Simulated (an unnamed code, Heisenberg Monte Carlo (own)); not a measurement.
**From J_ij to an ordering temperature, by hand: SrCo2As2**

Given the computed couplings of SrCo2As2, work out by hand what they imply, and check the program's own numbers.

Calculated with the unnamed code; PBEsol; plane-wave spin-polarised DFT, collinear, PAW, exchange couplings from one run's states; PAW set soft_1.

In doubt: couplings from runs with rigid moments are approximate, which bears on exchange couplings and what follows from them.

## (1) The structure

Symmetry: I4/mmm, No. 139, tetragonal system. Conventional cell: a = 3.982 Å, b = 3.982 Å, c = 11.449 Å, α = 90.00°, β = 90.00°, γ = 90.00°. Sr has 8 As at 3.29 Å and 8 Co at 3.49 Å nearest. Co has 4 As at 2.30 Å and 4 Co at 2.82 Å and 4 Sr at 3.49 Å nearest. Nearest to As lie 4 Co at 2.30 Å and 4 Sr at 3.29 Å. Farther neighbours are not listed.

## (2) What the run gave

File input.yaml:

```yaml
crystal:
  lattice:
    - [-1.9907572976, 1.9907572976, 5.7243631815]
    - [1.9907572976, -1.9907572976, 5.7243631815]
    - [1.9907572976, 1.9907572976, -5.7243631815]
  atoms:
    - { symbol: Sr, position: [0.0, 0.0, 0.0] }
    - { symbol: Co, position: [0.75, 0.25, 0.5], spin: 0.5 }
    - { symbol: Co, position: [0.25, 0.75, 0.5], spin: 0.5 }
    - { symbol: As, position: [0.35135471, 0.35135471, 0.0] }
    - { symbol: As, position: [0.64864529, 0.64864529, 0.0] }
magnetization:
  spin_polarized: true
kpoints:
  mp_grid: { grid: [14, 14, 14] }
  band_path:
    path:
      - [0.0, 0.0, 0.0]
      - [0.0, 0.0, 0.5]
      - [0.25, 0.25, 0.25]
      - [0.0, 0.5, 0.0]
      - [0.0, 0.0, 0.0]
      - [0.5, 0.5, -0.5]
      - [0.280235857, 0.719764143, -0.280235857]
    npoints: 11
hamiltonian:
  xc: pbesol
  pseudopotentials: { kind: paw, paw: { folder: soft_1 }, xc_functional: pbe }
scf:
  occupations: { method: fermi_dirac, width: 0.1 }
  lower_state_search: "off"
output:
  write_bands: true
  eigenstates:
    nscf_kmesh: { grid: [14, 14, 14] }
    top_band: c74
    exchange_couplings: { magnetic: [{ species: Co }] }
checkpoint:
  read: ground.run
```

Run with:

```sh
$ dft run input.yaml --threads 4 --pin off --max-ram 8192MiB --backend cpu --events-out ev --progress --plain --runs-dir out
```

Numbers of over 12 decimals in the logs are rounded to 6 here.

The log of the run:

```text
[...]
k-point 0 ↑: bands = [... 33 lower, 11.4735, 11.7262, 11.7262, 11.8302, 13.3436, 14.5904, 14.5904, 15.1596, ... 4 higher]
  k-point 1 ↑: bands = [... 33 lower, 11.4245, 11.5254, 11.6590, 12.0090, 13.1773, 14.0265, 14.8908, 15.7067, ... 4 higher]
  k-point 2 ↑: bands = [... 33 lower, 11.3206, 11.3370, 11.4859, 12.1425, 12.8884, 13.4183, 15.4485, 15.5382, ... 4 higher]
  k-point 243 ↓: bands = [... 33 lower, 12.1882, 12.1882, 12.4638, 12.7408, 12.8752, 14.0389, 15.0187, 15.0187, ... 4 higher]
[key lines of the parts left out:]
SCF converged after 3 iterations
Magnetization: 1.0374 μB (37.5187 up, 36.4813 down)
Free energy (F): -23307.522500 eV
Fermi energy:    12.617531 eV
```

Run time: 3.6 min. Hardware: 4 threads of Arm Neoverse V2, shared host; peak memory 2.8 GiB; 14 min of CPU time.

No rotation is typed; constrained moments failed or did not fit here, and the run fell back to rigid ones.

This run about the ferromagnetic state, at rigid moments, gave the couplings below. The convention is E = −Σ J_ij e_i·e_j over ordered pairs of unit vectors, so every pair counts twice and J > 0 favours parallel moments. The Co atoms that carry the moments see the same couplings, so one of them stands for all; s is +1 for neighbours whose moment is parallel in this state and −1 for opposed ones.

```
distance (Å)  neighbours z   s   J (meV)
        2.82             4  +1      3.79
        3.98             4  +1    -0.329
        5.63             4  +1      1.35
        5.72             2  +1   -0.0426
        6.30             8  +1  -0.00865
        6.38             8  +1    0.0458
        6.97             4  +1    -0.027
        6.97             4  +1    0.0499
        7.96             4  +1    0.0562
        8.03             8  +1    0.0188
        8.45             4  +1     0.189
```

Shells beyond 8.45 Å are left out: from this cut on the running sum stays, over the next shells, within 2.5 % of the sum out to 11.8 Å, so closeness to the program's value is partly built in; the exercise shows the formula.

## (3) Mean-field temperature

In mean field each spin sees h = 2 J₀ m along its own direction, with J₀ = Σ z s J (the 2 comes from counting each pair twice). For classical unit spins m = coth x − 1/x with x = h/k_BT, which is x/3 for small x, so order sets in at k_BT = 2 J₀/3.

| distance (Å) | z × s × J | term (meV) | running J₀ (meV) | 2 J₀/3k_B (K) |
| --- | --- | --- | --- | --- |
| 2.82 | 4 × (+1) × (3.79) | 15.2 | 15.2 | 117 |
| 3.98 | 4 × (+1) × (-0.329) | -1.32 | 13.8 | 107 |
| 5.63 | 4 × (+1) × (1.35) | 5.4 | 19.2 | 149 |
| 5.72 | 2 × (+1) × (-0.0426) | -0.0852 | 19.2 | 148 |
| 6.30 | 8 × (+1) × (-0.00865) | -0.0692 | 19.1 | 148 |
| 6.38 | 8 × (+1) × (0.0458) | 0.366 | 19.5 | 151 |
| 6.97 | 4 × (+1) × (-0.027) | -0.108 | 19.3 | 150 |
| 6.97 | 4 × (+1) × (0.0499) | 0.200 | 19.5 | 151 |
| 7.96 | 4 × (+1) × (0.0562) | 0.225 | 19.8 | 153 |
| 8.03 | 8 × (+1) × (0.0188) | 0.150 | 19.9 | 154 |
| 8.45 | 4 × (+1) × (0.189) | 0.756 | 20.7 | 160 |

With k_B = 0.08617 meV/K: T = 2 × 20.68 / (3 × 0.08617) = 160 K. The program, summing all shells, gives 157 K.

## (4) Energies of other orders

The energy of a collinear order is −Σ z s J a spin, with the signs s of that order. Summed by program over every pair out to 11.8 Å, against the free energies of self-consistent runs at a smearing of 0.1 eV (meV a magnetic atom, above «ferro ++»; q in fractions of the reciprocal vectors of the smallest cell):

| typed order | from the couplings | self-consistent | largest moment (μB) |
| --- | --- | --- | --- |
| antiferro q=(1/2,1/2,1/2) +−+− | 1.34 | 1.22 | 0.48 |
| antiferro q=(0,0,1/2) +−−+ | 13.3 | 11.1 | 0.35 |

## (5) Results

| Item | Value |
| --- | --- |
| J₀ from the table | 20.7 meV |
| mean-field temperature by hand | 160 K |
| mean-field temperature of the program | 157 K |

What this shows: The table gives J₀ = 20.7 meV and a mean-field temperature of 160 K, 2.0 % from the program's value. Summed by distance, the neighbours at 2.82 Å support the order most, with 15.2 meV. The negative terms, 4 of 11, work against the order and lower J₀ by 1.58 meV together. The couplings miss the energies of the other orders by up to 20 %; leaving out the last 1 Å of pairs moves the sums by up to 0.136 meV. Fluctuations lower the estimate: 97.0 K by Tyablikov, 103 K by Monte Carlo (own code), smoothed heat-capacity peak and 109 K by its susceptibility peak, against 157 K in mean field.

To bear in mind: In sibling runs with other settings (strain; 6 of 6 at rigid moments) the mean-field temperature, where this order stays the lowest by its couplings, runs from 129 to 158 K. This exercise is set only for crystals whose listed pairs give the program's mean-field value within 4 %, so that agreement is no test of the method. Temperatures are for classical spins of fixed length. Couplings at rigid moments can miss size and sign. Moments collapsed or turned in other starts, so a Heisenberg model is a rough guide here. The cell is a computed entry of a database, at its computed volume; whether it is the phase that this substance takes at low temperature was not checked, so the results belong to this structure alone. The program's own search for lower states was off in the run that this rests on.

[Logs and program files are shortened in this print: banners, set-up blocks, solver, clock and traceback lines can be left out without a mark of their own.]

[Logs are printed without paths, hosts, clocks, repeated set-up lines and the standing remarks that a program may print on its own settings, such as how far it seeks lower states.]

[Hosts, paths, dates, database ids (printed as entryN), source tags and the programs' standing remarks are cut or masked in the printed files.]

[Where a cell is said to come from a database of computed structures, the database is the Materials Project.]
